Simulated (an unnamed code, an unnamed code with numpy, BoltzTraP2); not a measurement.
# AgBr: |S| of holes against n = N_ionised, fitted and tested on a withheld row

The database entry behind the starting cell differs from later determinations by our own check (about 0.6 % short of the room-temperature cell), so it need not match the best structure at ambient conditions.

System: AgBr, 1 Ag and 1 Br in the cell, space group Fm-3m. Cell as run: a = 3.948, b = 3.948, c = 3.948 Å, angles 60.0, 60.0, 60.0°, 2 atoms. From the study “What limits the mobility in AgBr”.

Method: DFT LDA, scalar-relativistic, plane waves, PAW (unnamed code). Settings shared by all rows: cutoff 420 eV. The relaxation-time mobilities include in-scattering, computed again from the inputs after a first pass without it. The continuum model cannot tell whether a carrier traps itself on a few atoms, as holes do in many halides and oxides. Two models stand side by side: the polaron model dresses the carrier and counts polar modes alone, while the relaxation-time model keeps the bare mass and adds acoustic and impurity scattering, so their mobilities need not agree. Hellwarth's formula also reads low where kT is well under the phonon energy, by about 3kT/2ħω. These are closed-form models on parabolic, isotropic bands, good for trends.

Parabolic valleys; elastic rates added, polar scattering with in-scattering (Rode's ladder).

The table, with one value held back:

| n = N_ionised (cm⁻³) | \|S\| of holes (μV/K) |
| --- | --- |
| 1.000e15 | 1286 |
| 1.000e16 | 1087 |
| 1.000e17 | 890 |
| 1.000e18 | 697 |
| 1.000e19 | 504 |
| 1.000e20 | ? |

Q: What |S| of holes should the row at n = N_ionised = 1.000e20 cm⁻³ hold? Fit a suitable law to the other rows.

**Law.** For a non-degenerate semiconductor the Seebeck coefficient moves by (k/e) ln 10 = 198 μV/K for each decade of carriers, a straight line in log10 n. Only rows with |S| over 200 μV/K (a picked bound, near the onset of degeneracy) and past any maximum of |S| are used. In symbols, S = c0 + c1 log10 n, with |S| of holes in μV/K.

**Fit.** Least squares on 5 rows: the means are 17 for log10 n and 892.8 for the value; the sums about the means are Sxx = 10 and Sxy = -1954. So c1 = Sxy/Sxx = -195.4 and c0 = 892.8 − c1 × 17 = 4214.6.

| n = N_ionised (cm⁻³) | log10 n | computed | fit | computed − fit |
| --- | --- | --- | --- | --- |
| 1.000e15 | 15 | 1286 | 1283.6 | 2.4 |
| 1.000e16 | 16 | 1087 | 1088.2 | -1.2 |
| 1.000e17 | 17 | 890 | 892.8 | -2.8 |
| 1.000e18 | 18 | 697 | 697.4 | -0.4 |
| 1.000e19 | 19 | 504 | 502.0 | 2.0 |

The slope is -195 μV/K a decade, 98 % of the non-degenerate 198.

**Prediction.** At n = N_ionised = 1.000e20 cm⁻³, log10 n = 20, so the law predicts 306.6 μV/K. The computed value is 302 μV/K, 4.6 below the prediction (1.5 % of it). The row lies beyond the fitted rows, so this is an extrapolation. The miss is 2.3 times the rms residual of the fit, 2.0.

Measured cost of this study's runs, whether or not they are used above (LDA, AgBr, 2 atoms), all on 2 threads of Arm Neoverse V2, shared host:

| program | run | k-mesh | cutoff | dense mesh | runs | wall time |
| --- | --- | --- | --- | --- | --- | --- |
| unnamed code | SCF | 6×6×6 | 420 eV | – | 1 | 0.43 s |
| unnamed code | cell relaxation | 10×10×10 | 420 eV | – | 2 | 3.1 to 4.3 s each |
| unnamed code | SCF, dense-mesh levels and bands, from a saved state | 10×10×10 | 420 eV | 20×20×20 | 1 | 3.9 s |
| unnamed code | SCF and states at listed k-points, from a saved state | 10×10×10 | 420 eV | – | 1 | 2.7 s |
| BoltzTraP2 | BoltzTraP2 interpolation and integration | – | – | 20×20×20 | 1 | 4.4 s |
| unnamed code | SCF and states at listed k-points | 8×8×8 | 420 eV | – | 6 | 0.86 to 1.5 s each |
| unnamed code | DFPT phonons | 10×10×10 | 420 eV | – | 1 | 32 s |

[Hosts, paths, dates, database ids (printed as entryN), source tags and the programs' standing remarks are cut or masked in the printed files.]
